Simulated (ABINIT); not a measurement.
# A GW chain in ABINIT: BN (R3m), part 3 of 3

How does a plane-wave GW calculation on BN (R3m) run from the first input to the gap?

ABINIT 10.8.3; LDA and many-body steps on it, plane waves. Known limits of the many-body steps: not at the basis limit; coarse k mesh.

So far. Step 3 (Bands along the symmetry lines): The gap is 4.076 eV, −0.018 eV from the run before at this level. Step 4 (Empty states on the mesh, 4×4×4 mesh, 16 bands): On this mesh the gap is 4.679 eV. The earlier step found 4.093 eV, so this mesh misses an edge.

## 5. Screening, 4×4×4 mesh, 12 bands, screening to 87.1 eV

The RPA dielectric matrix is built and inverted for each q.

This step: RPA screening on LDA, plane waves, norm-conserving pseudopotentials.

File run.abi:

```
acell 3*1.0 Angstrom
rprim 
  1.251121783212 0.722335498301 3.372934403305
  -1.251121783212 0.722335498301 3.372934403305
  -0.000000000000 -1.444670996678 3.372934403289
ntypat 2
znucl 5 7
natom 2
typat 1 2
xred 
  0.999671200000 0.999671200000 0.999671200000
  0.332761800000 0.332761800000 0.332761800000
pp_dirpath "pseudos"
pseudos "B.upf, N.upf"
ecut 36
ngkpt 4 4 4
nshiftk 1
shiftk 0 0 0
kptopt 1
chksymbreak 0
istwfk *1
occopt 1
irdwfk 1
optdriver 3
nband 12
ecuteps 3.2
inclvkb 2
awtr 1
symchi 1
indata_prefix "in"
outdata_prefix "out"
tmpdata_prefix "tmp"
```

Run with:

```
$ OMP_NUM_THREADS=1 mpirun -n 4 abinit run.abi > log
```

Numbers of over 12 decimals in the logs are rounded to 6 here.

The log of the run:

```text
.Version 10.8.3 of ABINIT. v10.8.2 released Aug 2026.

 Symmetries : space group R3 m (#160); Bravais hR (rhombohedral)
[... echo of the input left out ...]
== DATASET  1 ==================================================================
-   mpi_nproc: 4, omp_nthreads: 1 (-1 if OMP is not activated)

--- !DatasetInfo
iteration_state: {dtset: 1, }
dimensions: {natom: 2, nkpt: 13, mband: 12, nsppol: 1, nspinor: 1, nspden: 1, mpw: 1285, }
cutoff_energies: {ecut:  36.0, pawecutdg:  -1.0, }
electrons: {nelect:   8.00000000E+00, charge:   0.00000000E+00, occopt:   1.00000000E+00, tsmear:   1.00000000E-02, }

 SCREENING: Calculation of the susceptibility and dielectric matrices

 Based on a program developped by R.W. Godby, V. Olevano, G. Onida, and L. Reining.
 Incorporated in ABINIT by V. Olevano, G.-M. Rignanese, and M. Torrent.
.Using double precision arithmetic ; gwpc =  8

[... cell and pseudopotentials left out ...]
--------------------------------------------------------------------------------

 ==== K-mesh for the wavefunctions ====
 Number of points in the irreducible wedge :    13
[... list of points left out ...]
 Together with  6 symmetry operations and time-reversal symmetry
 yields    64 points in the full Brillouin Zone.

 ==== Q-mesh for the screening function ====
 Number of points in the irreducible wedge :    13
[... list of points left out ...]
 Together with  6 symmetry operations and time-reversal symmetry
 yields    64 points in the full Brillouin Zone.

 setmesh: FFT mesh size selected  =    24x   24x   24
          total number of points  =        13824

 vcoul_init : cutoff-mode = AUXILIARY_FUNCTION
 q-points for optical limit:   1
     1)      0.000010    0.000020    0.000030

- screening: taking advantage of time-reversal symmetry
- Maximum band index for partially occupied states nbvw = 4
- Remaining bands to be divided among processors   nbcw = 8
- Number of bands treated by each node ~2

 Number of electrons calculated from density =    8.0000; Expected =    8.0000
 average of density, n =  0.064818
 r_s =    1.5443
 omega_plasma =   24.5586 [eV]

 calculating chi0 at frequencies [eV] :
  1    0.000000E+00    0.000000E+00
  2    0.000000E+00    2.455859E+01

--------------------------------------------------------------------------------
  q-point number  1        q = ( 0.000000, 0.000000, 0.000000) [r.l.u.]
--------------------------------------------------------------------------------
[... chi0 elements left out ...]
 For q-point:  0.000010 0.000020 0.000030
  dielectric constant =   3.8691
  dielectric constant without local fields =   4.1368

  Average fulfillment of the sum rule on Im[epsilon] for q-point    1 :     24.07  [%]
[... wings left out ...]
  q-point number  2        q = ( 0.250000, 0.000000, 0.000000) [r.l.u.]
--------------------------------------------------------------------------------
[... chi0 elements left out ...]
  Average fulfillment of the sum rule on Im[epsilon] for q-point    2 :     59.10  [%]

 [... 11 further q-points ...]
```

Wall time 2.1 s (4 MPI ranks of Arm Neoverse V2, shared host); peak memory 0.09 GiB; 8.4 s of CPU time.

Numbers from this step:

```
ε∞ with local fields, on this mesh, along the program's q direction : 3.869
the same without local fields                                       : 4.137
plasma frequency                                                    : 24.56 eV
plane waves in the screening matrix                                 : 29
```

Local fields lower ε∞ by 6 %. On a Γ-centred mesh this coarse the value itself is usually too large, while a short band sum pulls it down.

## 6. Self-energy, 4×4×4 mesh, 12 bands, screening to 87.1 eV

The self-energy is evaluated for the states that the input lists, and the levels follow from it, in one-shot runs by the linearised quasiparticle equation.

This step: G0W0 on LDA, plane waves, norm-conserving pseudopotentials.

run.abi, as its differences from that of step 5:

```diff
@@ -23,8 +23,19 @@
 irdwfk 1
-optdriver 3
+optdriver 4
 nband 12
+gwcalctyp 0
+ecutsigx 36
+symsigma 1
+nkptgw 3
+kptgw 
+  -0.2500000000 0.2500000000 0.0000000000
+  0.5000000000 0.5000000000 0.0000000000
+  0.0000000000 0.0000000000 0.0000000000
+bdgw 
+  3 6
+  3 6
+  3 7
 ecuteps 3.2
-inclvkb 2
-awtr 1
-symchi 1
+irdscr 1
+ppmodel 1
 indata_prefix "in"
```

The log of the run:

```text
.Version 10.8.3 of ABINIT. v10.8.2 released Aug 2026.

 Symmetries : space group R3 m (#160); Bravais hR (rhombohedral)
[... echo of the input left out ...]
== DATASET  1 ==================================================================
-   mpi_nproc: 4, omp_nthreads: 1 (-1 if OMP is not activated)

--- !DatasetInfo
iteration_state: {dtset: 1, }
dimensions: {natom: 2, nkpt: 13, mband: 12, nsppol: 1, nspinor: 1, nspden: 1, mpw: 1285, }
cutoff_energies: {ecut:  36.0, pawecutdg:  -1.0, }
electrons: {nelect:   8.00000000E+00, charge:   0.00000000E+00, occopt:   1.00000000E+00, tsmear:   1.00000000E-02, }

 SIGMA: Calculation of the GW corrections

 Based on a program developped by R.W. Godby, V. Olevano, G. Onida, and L. Reining.
 Incorporated in ABINIT by V. Olevano, G.-M. Rignanese, and M. Torrent.
.Using double precision arithmetic ; gwpc =  8

[... cell and pseudopotentials left out ...]
--------------------------------------------------------------------------------

 ==== K-mesh for the wavefunctions ====
 Number of points in the irreducible wedge :    13
[... list of points left out ...]
 Together with  6 symmetry operations and time-reversal symmetry
 yields    64 points in the full Brillouin Zone.

 ==== Q-mesh for screening function ====
 Number of points in the irreducible wedge :    13
[... list of points left out ...]
 Together with  6 symmetry operations and time-reversal symmetry
 yields    64 points in the full Brillouin Zone.

 vcoul_init : cutoff-mode = AUXILIARY_FUNCTION
 q-points for optical limit:   1
     1)      0.000010    0.000020    0.000030
 setmesh: FFT mesh size selected  =    40x   40x   40
          total number of points  =        64000

 Number of electrons calculated from density =    8.0000; Expected =    8.0000
 average of density, n =  0.064818
 r_s =    1.5443
 omega_plasma =   24.5586 [eV]

 === KS Band Gaps ===
  >>>> For spin  1
   Minimum direct gap =   5.3258 [eV], located at k-point      :   0.5000  0.5000  0.0000
   Fundamental gap    =   4.6794 [eV], Top of valence bands at :  -0.2500  0.2500  0.0000
                                       Bottom of conduction at :   0.5000  0.5000  0.0000
 SIGMA fundamental parameters:
 PLASMON POLE MODEL  1
 number of plane-waves for SigmaX                 1259
 number of plane-waves for SigmaC and W             29
 number of plane-waves for wavefunctions          1259
 number of bands                                    12
 number of independent spin polarizations            1
 number of spinorial components                      1
 number of k-points in IBZ                          13
 number of q-points in IBZ                          13
 number of symmetry operations                       6
 number of k-points in BZ                           64
 number of q-points in BZ                           64
 number of frequencies for dSigma/dE                 9
 frequency step for dSigma/dE [eV]                0.25
 number of omega for Sigma on real axis              0
 max omega for Sigma on real axis  [eV]           0.00
 zcut for avoiding poles [eV]                     0.10

 EPSILON^-1 parameters (SCR file):
 dimension of the eps^-1 matrix on file             29
 dimension of the eps^-1 matrix used                29
 number of plane-waves for wavefunctions          1259
 number of bands                                    12
 number of q-points in IBZ                          13
 number of frequencies                               2
 number of real frequencies                          1
 number of imag frequencies                          1

 matrix elements of self-energy operator (all in [eV])

 Perturbative Calculation

--- !SelfEnergy_ee
iteration_state: {dtset: 1, }
kpoint     : [  -0.250,    0.250,    0.000, ]
spin       : 1
KS_gap     :    6.314
QP_gap     :    8.468
Delta_QP_KS:    2.154
data: !SigmaeeData |
     Band     E0 <VxcDFT>   SigX SigC(E0)      Z dSigC/dE  Sig(E)    E-E0       E
        3  -3.405 -16.396 -22.369   4.899   0.789  -0.268 -17.243  -0.848  -4.252
        4   1.848 -16.057 -19.536   3.298   0.809  -0.236 -16.203  -0.146   1.702
        5   8.161 -11.896  -6.017  -3.456   0.829  -0.206  -9.888   2.008  10.170
        6  12.562  -9.659  -4.078  -3.644   0.842  -0.187  -8.027   1.631  14.193

--- !SelfEnergy_ee
iteration_state: {dtset: 1, }
kpoint     : [   0.500,    0.500,    0.000, ]
spin       : 1
KS_gap     :    5.326
QP_gap     :    7.364
Delta_QP_KS:    2.039
data: !SigmaeeData |
     Band     E0 <VxcDFT>   SigX SigC(E0)      Z dSigC/dE  Sig(E)    E-E0       E
        3  -1.762 -17.245 -22.715   4.751   0.798  -0.253 -17.818  -0.574  -2.336
        4   1.201 -15.172 -18.961   3.390   0.809  -0.237 -15.495  -0.323   0.878
        5   6.527 -10.925  -5.802  -3.083   0.842  -0.188  -9.209   1.716   8.243
        6  12.376 -13.126  -6.737  -3.735   0.836  -0.196 -10.907   2.220  14.595

--- !SelfEnergy_ee
iteration_state: {dtset: 1, }
kpoint     : [   0.000,    0.000,    0.000, ]
spin       : 1
KS_gap     :    6.183
QP_gap     :    7.676
Delta_QP_KS:    1.493
data: !SigmaeeData |
     Band     E0 <VxcDFT>   SigX SigC(E0)      Z dSigC/dE  Sig(E)    E-E0       E
        3   1.096 -18.222 -22.862   4.273   0.813  -0.230 -18.521  -0.299   0.797
        4   1.096 -18.222 -22.862   4.273   0.813  -0.230 -18.521  -0.299   0.797
        5   7.279  -9.001  -4.344  -3.263   0.856  -0.168  -7.807   1.194   8.473
        6  14.067 -14.384  -7.315  -3.487   0.840  -0.191 -11.375   3.009  17.076
        7  14.067 -14.384  -7.315  -3.487   0.840  -0.191 -11.375   3.009  17.076

== END DATASET(S) ==============================================================
================================================================================

 -outvars: echo values of variables after computation  --------
           etotal      0.0000000000E+00
            nband          12
             nkpt          13
          spgroup         160
 [... the other variables as echoed above ...]

 Calculation completed.
```

Run time: 2.1 s. Hardware: 4 MPI ranks; peak memory 0.12 GiB.

Numbers from this step:

| Quantity | Value |
| --- | --- |
| G0W0 gap on the points computed | 6.541 eV |
| starting gap on the mesh | 4.679 eV |
| k of the valence top | -0.25, 0.25, 0 |
| k of the conduction bottom | 0.5, 0.5, 0 |
| Z at the valence top | 0.809 |
| Z at the conduction bottom | 0.842 |
| least direct G0W0 gap on the computed points | 7.365 eV |

The gap on the mesh goes from 4.68 eV to 6.54 eV, a correction of +1.86 eV. The start differs from the 4.09 eV found before because the two sample other k points.

Limits: finite bands, cutoff and mesh; coarse k mesh. v1 is the top filled band, c1 the lowest empty one. Levels before and after the correction, in eV, zero at the valence-band top of each column:

|  | conduction bottom | valence top |
| --- | --- | --- |
| Kohn-Sham | 4.68 | 0.00 |
| G0W0 | 6.54 | 0.00 |

|  | level | energy (eV) |
| --- | --- | --- |
| Kohn-Sham | (-0.25 0.25 0) v2 | -5.253 |
| Kohn-Sham | (-0.25 0.25 0) v1 | 0.000 |
| Kohn-Sham | (-0.25 0.25 0) c1 | 6.314 |
| Kohn-Sham | (-0.25 0.25 0) c2 | 10.714 |
| Kohn-Sham | (0.5 0.5 0) v2 | -3.610 |
| Kohn-Sham | (0.5 0.5 0) v1 | -0.647 |
| Kohn-Sham | (0.5 0.5 0) c1 | 4.679 |
| Kohn-Sham | (0.5 0.5 0) c2 | 10.528 |
| G0W0 | (-0.25 0.25 0) v2 | -5.954 |
| G0W0 | (-0.25 0.25 0) v1 | 0.000 |
| G0W0 | (-0.25 0.25 0) c1 | 8.468 |
| G0W0 | (-0.25 0.25 0) c2 | 12.491 |
| G0W0 | (0.5 0.5 0) v2 | -4.038 |
| G0W0 | (0.5 0.5 0) v1 | -0.824 |
| G0W0 | (0.5 0.5 0) c1 | 6.541 |
| G0W0 | (0.5 0.5 0) c2 | 12.893 |

## 7. Where the time went

Times are wall times on 4 MPI ranks of Arm Neoverse V2, shared host, good to a factor of about two.

| step | time | share | memory (GiB) |
| --- | --- | --- | --- |
| ground state | 15 s | 56 % | 0.29 |
| bands along the symmetry lines | 5.1 s | 19 % | 0.25 |
| empty states on the mesh | 2.7 s | 10 % | 0.07 |
| screening | 2.1 s | 8 % | 0.09 |
| self-energy | 2.1 s | 8 % | 0.12 |

## 8. What came out

```
LDA gap                              : 4.08 eV, indirect
G0W0 gap on the mesh                 : 6.54 eV
G0W0 gap over the zone (rigid shift) : 5.94 eV
GW settings                          : 4×4×4 mesh, 12 bands, screening to 87.1 eV, Godby-Needs plasmon pole
known limits                         : not at the basis limit; coarse k mesh
```

**Reading.** G0W0 moves the gap on the mesh from 4.68 eV to 6.54 eV (+1.86 eV), with Z of 0.81 and 0.84 at the edges. The mesh misses the band edges by 0.60 eV in all; a rigid shift gives 5.94 eV for the zone. Local fields lower the RPA ε∞ on this mesh from 4.14 to 3.87; a Γ-centred mesh this coarse tends to raise both, most where the direct gap is narrow, while a short band sum lowers them. Only 3 of the mesh's irreducible points were corrected, so a valley elsewhere could overtake. The dearest step here is «ground state». Bands and cutoff are finite, so the gap is not at the basis limit. The miss can reach some tenths of an eV and take either sign; the mesh is an error of its own. In the G0W0 run levels were corrected at 3 k points alone, so a gap called «on the mesh» is the least over those, and an edge elsewhere would be missed. A denser mesh or path gives a starting gap of 4.08 eV: the GW mesh misses a band edge, so its gaps are not the fundamental one. The 4×4×4 mesh is coarse for this cell, which bears on the long-range parts of exchange and screening.

[Paths, hosts, dates, memory and timing lines, banners, echoed tables and standing remarks are left out of the program output.]

[Logs are printed without paths, hosts, clocks, repeated set-up lines and the standing remarks that a program may print on its own settings, such as how far it seeks lower states.]

[Runs of the session that timed out or met a known fault of the program may be left out.]

[Hosts, paths, dates, database ids (printed as entryN), source tags and the programs' standing remarks are cut or masked in the printed files.]

[G0W0 gaps are taken among the corrected bands and points alone; a level outside them can change the order at an edge.]

[Where the unnamed code stands beside ABINIT at settings called matched, ABINIT's density can come from a denser mesh and the files from another edition; pairs whose starting gaps differed by over 0.03 eV were left out, so agreement reads better than it is.]
